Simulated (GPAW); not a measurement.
# Na K ELNES/XANES of Na on a Li site in Li2ZrN2 from DFT, part 3 of 3

Aim: near-edge spectra at the defect, next to it and farther off in Na on a Li site in Li2ZrN2.

GPAW 26.7.0; X-ray absorption from dipole matrix elements to empty bands, plane-wave PAW PBE.

So far. Step 5 (Spectrum with XCH, Na atom 13): Main maxima below 24 eV (height): 3.7 eV (1.07), 6.0 eV (1.41), 9.5 eV (1.32), 12.0 eV (1.00) and 15.9 eV (1.52). A K edge sees empty p states on the absorber. Step 5 (Spectrum with XCH, Na atom 13): The total-energy difference is 1081.31 eV. One term is added: -12.02 eV, since the hole is spin-paired here and a spin-polarised one costs that much less in the free atom (computed apart). The photon energy is then 1069.29 eV.

**7. Spectrum with XCH, N atom 11**

The holes are 6.3 Å apart. The excited electron is kept in the cell, where it fills the lowest empty states and screens the hole. After the field has converged, empty bands are computed with the density fixed and the dipole matrix elements are summed.

The absorber has 2 Li at 2.06 Å, 1 Zr at 2.17 Å, 1 Li at 2.19 Å, 1 Na at 2.21 Å and 2 Zr at 2.27 Å (7-fold; 2.2 Å from the defect atom).

File xas.py:

```python
import numpy as np
from ase import Atoms
from ase.parallel import parprint, paropen
from gpaw import GPAW, PW, FermiDirac, Mixer, MixerDif, setup_paths
from gpaw.test import gen
setup_paths.insert(0, '.')
gen('N', name='fch1s', xcname='PBE', corehole=(1, 0, 1), write_xml=True)
from gpaw.mpi import world
world.barrier()

atoms = Atoms('Zr4N8NaLi7',
    cell=[[-1.63915324, 2.83909668, 5.43381109],
     [1.63915324, -2.83909668, 5.43381109],
     [6.55661294, 0, 0]],
    scaled_positions=[[0.0023785, 0.0026245, 0.9981381],
     [0.5002599, 0.5049061, 0.9980102],
     [0.998067, 0.9967237, 0.5021617],
     [0.4983236, 0.4994265, 0.4995296],
     [0.431065, 0.768853, 0.1627137],
     [0.9445674, 0.2787914, 0.1663881],
     [0.4446948, 0.7820063, 0.6687838],
     [0.9502335, 0.2764067, 0.6686605],
     [0.5551797, 0.2274157, 0.3408036],
     [0.0675723, 0.715064, 0.3405915],
     [0.5532326, 0.2307027, 0.8231826],
     [0.0531777, 0.7229023, 0.8309348],
     [0.6278439, 0.9631284, 0.165537],
     [0.1437949, 0.4786643, 0.1655062],
     [0.6436901, 0.9772585, 0.6678008],
     [0.144388, 0.4763719, 0.6678016],
     [0.3475059, 0.031017, 0.3429982],
     [0.8736471, 0.5052311, 0.3428493],
     [0.3486362, 0.0328609, 0.8164055],
     [0.8586519, 0.5273463, 0.8317367]],
    pbc=True)
atoms.calc = calc = GPAW(legacy_gpaw=True, mode=PW(450, force_complex_dtype=True), xc='PBE', setups={10: 'fch1s'},
    kpts={'size': (3, 3, 3), 'gamma': True}, occupations=FermiDirac(0.04),
    charge=-1, mixer=Mixer(0.1, 5, 50), maxiter=150,
    convergence={'density': 0.0001, 'eigenstates': 1e-6}, txt='scf.txt')
energy = atoms.get_potential_energy() + calc.get_reference_energy()
ef = calc.get_fermi_level()
out = dict(energy=energy, fermi=ef, forces=atoms.get_forces().tolist())
parprint(f'all-electron energy {energy:.4f} eV, Fermi level {ef:.4f} eV')
ev = np.array([[calc.get_eigenvalues(k, s) for k in range(len(calc.get_ibz_k_points()))] for s in range(calc.get_number_of_spins())])
out['homo'], out['lumo'], out['counts'] = ev[ev < ef].max(), ev[ev > ef].min(), sorted(set((ev < ef).sum((0, 2)).tolist()))
out['filled'] = (ev[:, 0] < ef).sum(1).tolist()

from ase.units import Ha
from gpaw.xas import dipole_matrix_elements
nb = int(calc.get_number_of_electrons() / 2) + 116
top, nb = nb, nb + 8 + nb // 12
nscf = calc.fixed_density(kpts={'size': (4, 4, 3), 'gamma': True}, nbands=nb,
    convergence={'bands': top, 'eigenstates': 5e-3}, maxiter=60, txt='nscf.txt')
cell = atoms.cell.array
ops = [cell.T @ U.T @ np.linalg.inv(cell.T) for U in nscf.wfs.kd.symmetry.op_scc]
filled = [51]  # bands filled in the ground state, by spin
E = np.arange(-6, 28, 0.1)
fwhm = np.interp(E, [4, 25], [0.9, 3.5])
Y, X, zero, highest = 0, 0, 1e9, 1e9
for spin in range(nscf.get_number_of_spins()):
    wfs = nscf.wfs
    mine = wfs.bd.get_slice()  # this rank's bands
    A = dipole_matrix_elements(wfs.setups[10])
    eps = np.zeros((wfs.kd.nibzkpts, nb))
    d = np.zeros((3, A.shape[1], wfs.kd.nibzkpts, nb), complex)
    for kpt in wfs.kpt_u:
        if kpt.s == spin and 10 in kpt.P_ani:
            eps[kpt.k, mine] = kpt.eps_n * Ha
            d[:, :, kpt.k, mine] = (kpt.weight * wfs.nspins / 2) ** 0.5 * np.inner(A, kpt.P_ani[10])
    world.sum(eps)
    world.sum(d)
    T = np.einsum('amkn,bmkn->abkn', d, d.conj()).real
    T = sum(np.einsum('ai,ijkn,bj->abkn', R, T, R) for R in ops) / len(ops)
    empty = np.ones_like(eps, bool) & (np.arange(nb) >= filled[spin])
    zero, highest = min(zero, eps[empty].min()), min(highest, eps[:, top - 1].min())
    lines = [(eps, T, empty)] if spin == 0 else lines + [(eps, T, empty)]
for eps, T, empty in lines:
    f = np.einsum('aakn->akn', T).reshape(3, -1)
    x = eps.ravel() - zero
    w = np.interp(x, E, fwhm) / 2.35482
    g = np.exp(-0.5 * ((E[:, None] - x) / w) ** 2) / (w * (2 * np.pi) ** 0.5)
    Y = Y + (f * empty.ravel()) @ g.T
    X = X + (f * ~empty.ravel()) @ g.T
out.update(E=E.round(2).tolist(), xas=Y.tolist(), xes=X.tolist(), zero=zero, valid=highest - zero, nk=len(eps), nb=nb)
for i in range(0, len(E), 10):
    parprint(f'{E[i]:7.2f}', *(f'{v:10.3e}' for v in Y[:, i]))
import json
with paropen('out.json', 'w') as f:
    json.dump(out, f)
```

Launch:

```console
$ OMP_NUM_THREADS=1 mpirun -n 4 gpaw python xas.py
```

Numbers of over 12 decimals in the logs are rounded to 6 here.

Output:

```text
Input parameters:
  charge: -1
  convergence: {density: 0.0001,
                eigenstates: 1e-06}
  kpts: {gamma: True,
         size: (3, 3, 3)}
  maxiter: 150
  mixer: {backend: pulay,
          beta: 0.1,
          method: separate,
          nmaxold: 5,
          weight: 50}
  mode: {ecut: 450.000000,
         force_complex_dtype: True,
         name: pw}
  occupations: {fixmagmom: False,
[...]
*p    :     0.078644
*d    :     0.000000
--------------------------------

Diagonalizing with gridspacing h=0.050

state   all-electron     PAW
-------------------------------
2s:      -1.344151    -1.345632
2p:      -0.921356    -0.925433
*d:                   -0.065555
*f:                   -0.013847
-------------------------------
all-electron energy -408984.5982 eV, Fermi level 8.9136 eV
[...]
26.00  1.199e-04  1.244e-04  9.007e-05
  27.00  1.352e-04  1.384e-04  9.759e-05
[key lines of the parts left out:]
Converged after 18 iterations.
Dipole moment: (-0.111061, 0.509379, 1.591630) |e|*Ang
Free energy:   -138.688236
Fermi level: 8.91357
```

It took 2.6 min on 4 MPI ranks of Arm Neoverse V1, shared host; peak memory 0.52 GiB.

The N K spectrum, N atom 11, excited-electron core hole (neutral cell) (energy from the bottom of the conduction band, which holds the excited electron; intensity scaled to a mean of 1 over the first 20 eV):

| E (eV) | isotropic | ε ∥ x | ε ∥ y | ε ∥ z |
| --- | --- | --- | --- | --- |
| -2.00 | 0.00 | 0.00 | 0.00 | 0.00 |
| -1.25 | 0.00 | 0.00 | 0.00 | 0.00 |
| -0.50 | 0.04 | 0.02 | 0.03 | 0.09 |
| 0.25 | 0.59 | 0.41 | 0.50 | 0.85 |
| 1.00 | 1.03 | 0.88 | 0.94 | 1.27 |
| 1.75 | 1.04 | 1.01 | 1.14 | 0.98 |
| 2.50 | 1.55 | 1.72 | 1.83 | 1.09 |
| 3.25 | 1.30 | 1.48 | 1.49 | 0.93 |
| 4.00 | 0.71 | 0.75 | 0.81 | 0.58 |
| 4.75 | 0.68 | 0.67 | 0.73 | 0.65 |
| 5.50 | 1.53 | 1.46 | 1.43 | 1.68 |
| 6.25 | 1.51 | 1.34 | 1.18 | 2.02 |
| 7.00 | 1.54 | 1.05 | 1.04 | 2.51 |
| 7.75 | 1.79 | 1.27 | 1.46 | 2.65 |
| 8.50 | 1.71 | 1.43 | 1.87 | 1.84 |
| 9.25 | 1.55 | 1.68 | 2.04 | 0.93 |
| 10.00 | 1.34 | 1.71 | 1.80 | 0.52 |
| 10.75 | 1.06 | 1.47 | 1.34 | 0.38 |
| 11.50 | 0.95 | 1.30 | 1.11 | 0.43 |
| 12.25 | 0.79 | 1.01 | 0.89 | 0.49 |
| 13.00 | 0.57 | 0.61 | 0.59 | 0.52 |
| 13.75 | 0.55 | 0.45 | 0.47 | 0.74 |
| 14.50 | 0.72 | 0.50 | 0.53 | 1.11 |
| 15.25 | 0.83 | 0.56 | 0.60 | 1.33 |
| 16.00 | 0.78 | 0.56 | 0.56 | 1.21 |
| 16.75 | 0.63 | 0.52 | 0.46 | 0.90 |
| 17.50 | 0.51 | 0.51 | 0.40 | 0.62 |
| 18.25 | 0.47 | 0.53 | 0.41 | 0.49 |
| 19.00 | 0.49 | 0.57 | 0.47 | 0.45 |
| 19.75 | 0.53 | 0.61 | 0.54 | 0.45 |
| 20.50 | 0.58 | 0.65 | 0.61 | 0.46 |
| 21.25 | 0.62 | 0.70 | 0.67 | 0.50 |
| 22.00 | 0.67 | 0.73 | 0.72 | 0.55 |
| 22.75 | 0.70 | 0.75 | 0.74 | 0.62 |
| 23.50 | 0.73 | 0.75 | 0.75 | 0.67 |
| 24.25 | 0.77 | 0.79 | 0.80 | 0.71 |
| 25.00 | 0.84 | 0.89 | 0.91 | 0.74 |
| 25.75 | 0.95 | 1.02 | 1.06 | 0.78 |
| 26.50 | 1.06 | 1.15 | 1.19 | 0.84 |
| 27.25 | 1.11 | 1.21 | 1.23 | 0.88 |

Main maxima below 24 eV (height): 0.9 eV (1.04), 2.6 eV (1.56), 5.8 eV (1.62), 7.9 eV (1.81) and 15.4 eV (0.83). A K edge sees empty p states; the first features are N p mixed into the empty d states of the Zr neighbours, and the broad ones above probably into the cations' higher empty bands.

The total-energy difference is 405.25 eV. One term is added: -7.82 eV, since the hole is spin-paired here and a spin-polarised one costs that much less in the free atom (computed apart). The photon energy is then 397.43 eV. The functional leaves an error of a few eV in such absolute values.

**8. Spectrum with XCH, N atom 8**

The holes are 6.3 Å apart. The excited electron is kept in the cell, where it fills the lowest empty states and screens the hole. After the field has converged, empty bands are computed with the density fixed and the dipole matrix elements are summed.

The absorber has 3 Li at 2.01 to 2.09 Å, 1 Li at 2.14 Å and 3 Zr at 2.22 to 2.28 Å (7-fold; 3.8 Å from the defect atom).

Changes to xas.py since step 7:

```diff
@@ -35,3 +35,3 @@
     pbc=True)
-atoms.calc = calc = GPAW(legacy_gpaw=True, mode=PW(450, force_complex_dtype=True), xc='PBE', setups={10: 'fch1s'},
+atoms.calc = calc = GPAW(legacy_gpaw=True, mode=PW(450, force_complex_dtype=True), xc='PBE', setups={7: 'fch1s'},
     kpts={'size': (3, 3, 3), 'gamma': True}, occupations=FermiDirac(0.04),
@@ -62,3 +62,3 @@
     mine = wfs.bd.get_slice()  # this rank's bands
-    A = dipole_matrix_elements(wfs.setups[10])
+    A = dipole_matrix_elements(wfs.setups[7])
     eps = np.zeros((wfs.kd.nibzkpts, nb))
@@ -66,5 +66,5 @@
     for kpt in wfs.kpt_u:
-        if kpt.s == spin and 10 in kpt.P_ani:
+        if kpt.s == spin and 7 in kpt.P_ani:
             eps[kpt.k, mine] = kpt.eps_n * Ha
-            d[:, :, kpt.k, mine] = (kpt.weight * wfs.nspins / 2) ** 0.5 * np.inner(A, kpt.P_ani[10])
+            d[:, :, kpt.k, mine] = (kpt.weight * wfs.nspins / 2) ** 0.5 * np.inner(A, kpt.P_ani[7])
     world.sum(eps)
```

Output:

```text
Input parameters:
  charge: -1
  convergence: {density: 0.0001,
                eigenstates: 1e-06}
  kpts: {gamma: True,
         size: (3, 3, 3)}
  maxiter: 150
  mixer: {backend: pulay,
          beta: 0.1,
          method: separate,
          nmaxold: 5,
          weight: 50}
  mode: {ecut: 450.000000,
         force_complex_dtype: True,
         name: pw}
  occupations: {fixmagmom: False,
[...]
*p    :     0.078644
*d    :     0.000000
--------------------------------

Diagonalizing with gridspacing h=0.050

state   all-electron     PAW
-------------------------------
2s:      -1.344151    -1.345632
2p:      -0.921356    -0.925433
*d:                   -0.065555
*f:                   -0.013847
-------------------------------
all-electron energy -408984.4283 eV, Fermi level 8.9068 eV
[...]
26.00  1.219e-04  1.302e-04  8.809e-05
  27.00  1.325e-04  1.417e-04  9.437e-05
[key lines of the parts left out:]
Converged after 18 iterations.
Dipole moment: (-0.279813, 0.851650, 2.157631) |e|*Ang
Free energy:   -138.519162
Fermi level: 8.90683
```

The job ended after 2.6 min (4 MPI ranks; peak memory 0.53 GiB; 10 min of CPU time).

The N K spectrum, N atom 8, excited-electron core hole (neutral cell) (energy from the bottom of the conduction band, which holds the excited electron; intensity scaled to a mean of 1 over the first 20 eV):

| E (eV) | isotropic | ε ∥ x | ε ∥ y | ε ∥ z |
| --- | --- | --- | --- | --- |
| -2.0 | 0.00 | 0.00 | 0.00 | 0.00 |
| -1.5 | 0.00 | 0.00 | 0.00 | 0.00 |
| -1.0 | 0.00 | 0.00 | 0.00 | 0.01 |
| -0.5 | 0.05 | 0.01 | 0.02 | 0.11 |
| 0.0 | 0.31 | 0.13 | 0.22 | 0.59 |
| 0.5 | 0.81 | 0.61 | 0.71 | 1.11 |
| 1.0 | 1.04 | 0.92 | 1.03 | 1.17 |
| 1.5 | 0.93 | 0.76 | 1.08 | 0.95 |
| 2.0 | 1.17 | 1.26 | 1.29 | 0.96 |
| 2.5 | 1.45 | 1.64 | 1.63 | 1.07 |
| 3.0 | 1.44 | 1.66 | 1.78 | 0.88 |
| 3.5 | 1.27 | 1.61 | 1.46 | 0.74 |
| 4.0 | 0.89 | 1.15 | 0.97 | 0.55 |
| 4.5 | 0.75 | 0.93 | 0.63 | 0.70 |
| 5.0 | 1.21 | 1.35 | 0.80 | 1.49 |
| 5.5 | 1.59 | 1.50 | 1.30 | 1.96 |
| 6.0 | 1.51 | 1.12 | 1.47 | 1.93 |
| 6.5 | 1.37 | 0.87 | 1.23 | 2.00 |
| 7.0 | 1.35 | 0.86 | 1.03 | 2.15 |
| 7.5 | 1.45 | 1.06 | 1.06 | 2.22 |
| 8.0 | 1.58 | 1.36 | 1.22 | 2.17 |
| 8.5 | 1.65 | 1.70 | 1.46 | 1.78 |
| 9.0 | 1.68 | 2.06 | 1.80 | 1.17 |
| 9.5 | 1.68 | 2.22 | 2.08 | 0.75 |
| 10.0 | 1.53 | 1.99 | 2.04 | 0.57 |
| 10.5 | 1.24 | 1.55 | 1.65 | 0.50 |
| 11.0 | 0.99 | 1.24 | 1.24 | 0.49 |
| 11.5 | 0.88 | 1.10 | 1.03 | 0.53 |
| 12.0 | 0.82 | 0.97 | 0.94 | 0.56 |
| 12.5 | 0.71 | 0.77 | 0.82 | 0.55 |
| 13.0 | 0.59 | 0.56 | 0.66 | 0.55 |
| 13.5 | 0.54 | 0.42 | 0.54 | 0.65 |
| 14.0 | 0.59 | 0.40 | 0.51 | 0.86 |
| 14.5 | 0.70 | 0.45 | 0.55 | 1.11 |
| 15.0 | 0.81 | 0.51 | 0.60 | 1.30 |
| 15.5 | 0.84 | 0.54 | 0.62 | 1.35 |
| 16.0 | 0.78 | 0.52 | 0.57 | 1.25 |
| 16.5 | 0.67 | 0.47 | 0.49 | 1.04 |
| 17.0 | 0.56 | 0.44 | 0.43 | 0.81 |
| 17.5 | 0.48 | 0.43 | 0.40 | 0.61 |
| 18.0 | 0.45 | 0.45 | 0.42 | 0.48 |
| 18.5 | 0.46 | 0.49 | 0.46 | 0.42 |
| 19.0 | 0.48 | 0.53 | 0.51 | 0.39 |
| 19.5 | 0.50 | 0.55 | 0.55 | 0.39 |
| 20.0 | 0.52 | 0.57 | 0.57 | 0.41 |
| 20.5 | 0.53 | 0.59 | 0.58 | 0.43 |
| 21.0 | 0.55 | 0.61 | 0.60 | 0.45 |
| 21.5 | 0.58 | 0.64 | 0.62 | 0.49 |
| 22.0 | 0.62 | 0.68 | 0.65 | 0.53 |
| 22.5 | 0.65 | 0.70 | 0.67 | 0.58 |
| 23.0 | 0.68 | 0.73 | 0.69 | 0.62 |
| 23.5 | 0.71 | 0.75 | 0.72 | 0.66 |
| 24.0 | 0.74 | 0.77 | 0.76 | 0.69 |
| 24.5 | 0.78 | 0.82 | 0.82 | 0.71 |
| 25.0 | 0.84 | 0.89 | 0.92 | 0.72 |
| 25.5 | 0.92 | 0.98 | 1.03 | 0.75 |
| 26.0 | 0.99 | 1.07 | 1.14 | 0.77 |
| 26.5 | 1.05 | 1.13 | 1.22 | 0.80 |
| 27.0 | 1.08 | 1.16 | 1.24 | 0.83 |

Main maxima below 24 eV (height): 1.0 eV (1.04), 2.7 eV (1.46), 5.6 eV (1.60), 9.3 eV (1.69) and 15.4 eV (0.84). 

The total-energy difference is 405.42 eV. With the free-atom term of -7.82 eV for this edge, the photon energy is 397.60 eV.

**9. Site by site**

| atom | surroundings | onset shift (eV) | energy of the highest intensity below 16 eV |
| --- | --- | --- | --- |
| 11 | 2 Li at 2.06 Å, 1 Zr at 2.17 Å, 1 Li at 2.19 Å, 1 Na at 2.21 Å and 2 Zr at 2.27 Å (7-fold; 2.2 Å from the defect atom) | +0.00 | 7.9 |
| 8 | 3 Li at 2.01 to 2.09 Å, 1 Li at 2.14 Å and 3 Zr at 2.22 to 2.28 Å (7-fold; 3.8 Å from the defect atom) | +0.17 | 9.3 |

On one energy scale, from the first site's zero:

| E (eV) | atom 11 | atom 8 |
| --- | --- | --- |
| -2.0 | 0.00 | 0.00 |
| -1.0 | 0.00 | 0.00 |
| 0.0 | 0.32 | 0.19 |
| 1.0 | 1.03 | 1.02 |
| 2.0 | 1.22 | 1.05 |
| 3.0 | 1.45 | 1.46 |
| 4.0 | 0.71 | 1.02 |
| 5.0 | 0.97 | 1.01 |
| 6.0 | 1.59 | 1.56 |
| 7.0 | 1.54 | 1.34 |
| 8.0 | 1.81 | 1.54 |
| 9.0 | 1.59 | 1.67 |
| 10.0 | 1.34 | 1.61 |
| 11.0 | 1.00 | 1.06 |
| 12.0 | 0.87 | 0.85 |
| 13.0 | 0.57 | 0.63 |
| 14.0 | 0.60 | 0.56 |
| 15.0 | 0.81 | 0.78 |
| 16.0 | 0.78 | 0.81 |
| 17.0 | 0.58 | 0.59 |
| 18.0 | 0.48 | 0.46 |
| 19.0 | 0.49 | 0.47 |
| 20.0 | 0.55 | 0.51 |
| 21.0 | 0.61 | 0.54 |
| 22.0 | 0.67 | 0.61 |
| 23.0 | 0.71 | 0.67 |
| 24.0 | 0.75 | 0.73 |
| 25.0 | 0.84 | 0.82 |
| 26.0 | 0.99 | 0.97 |
| 27.0 | 1.10 | 1.07 |

**10. Results**

```json
{
  "absorber and edge": "Na K, atom 13 of the ground-state input (counted from 1)",
  "surroundings": "1 N at 2.12 Å and 3 N at 2.21 Å (distorted tetrahedral; the defect atom itself)",
  "highest intensity below 16 eV": "15.9 eV above the zero, height 1.52",
  "photon energy of the zero, with the added terms": "1069.3 eV (raw 1081.3 eV; uncertain by a few eV)"
}
```

In words: The Na K edge of atom 13, with 1 N at 2.12 Å and 3 N at 2.21 Å (distorted tetrahedral; the defect atom itself), has its main maxima at 3.7 eV (1.07), 6.0 eV (1.41), 9.5 eV (1.32) and 15.9 eV (1.52) above the zero, which lies near 1069 eV in photon energy (uncertain by a few eV) (Gaussian full width 0.9 eV up to 4 eV, rising linearly to 3.5 eV at 25 eV). The N K spectra of the 2 sites differ in shape by up to 10 % r.m.s. after the best shift, and their zeros spread over 0.17 eV. At the Na K edge of atom 13 polarisation matters most near 3.7 eV, where the curves differ by 1.2 on this scale. In so small a cell the defects form an ordered array, and no site is far from one. The holes are only 6.3 Å apart, so the shape is probably not converged with cell size; no larger cell was run here. The mesh is coarse (0.37 Å⁻¹ between points), so small maxima may be mesh ripples. Lifetime broadening is put in by hand, and intensities beyond about 20 eV depend on it and on the partial waves; weight that the partial waves miss at high energy is lost.

[Banner, clock and machine lines of the logs are left out without a mark of their own.]

[Logs are printed without paths, hosts, clocks, repeated set-up lines and the standing remarks that a program may print on its own settings, such as how far it seeks lower states.]

[Hosts, paths, dates, database ids (printed as entryN), source tags and the programs' standing remarks are cut or masked in the printed files.]

[Lists of maxima count a maximum above −3 eV only where it reaches 4 % of the highest in the window and stands out from its surroundings by 2 % of it (1.5 % where it reaches 55 %); shoulders and weaker maxima are passed over, and of the rest the first, up to two pre-edge ones and the few strongest are named.]
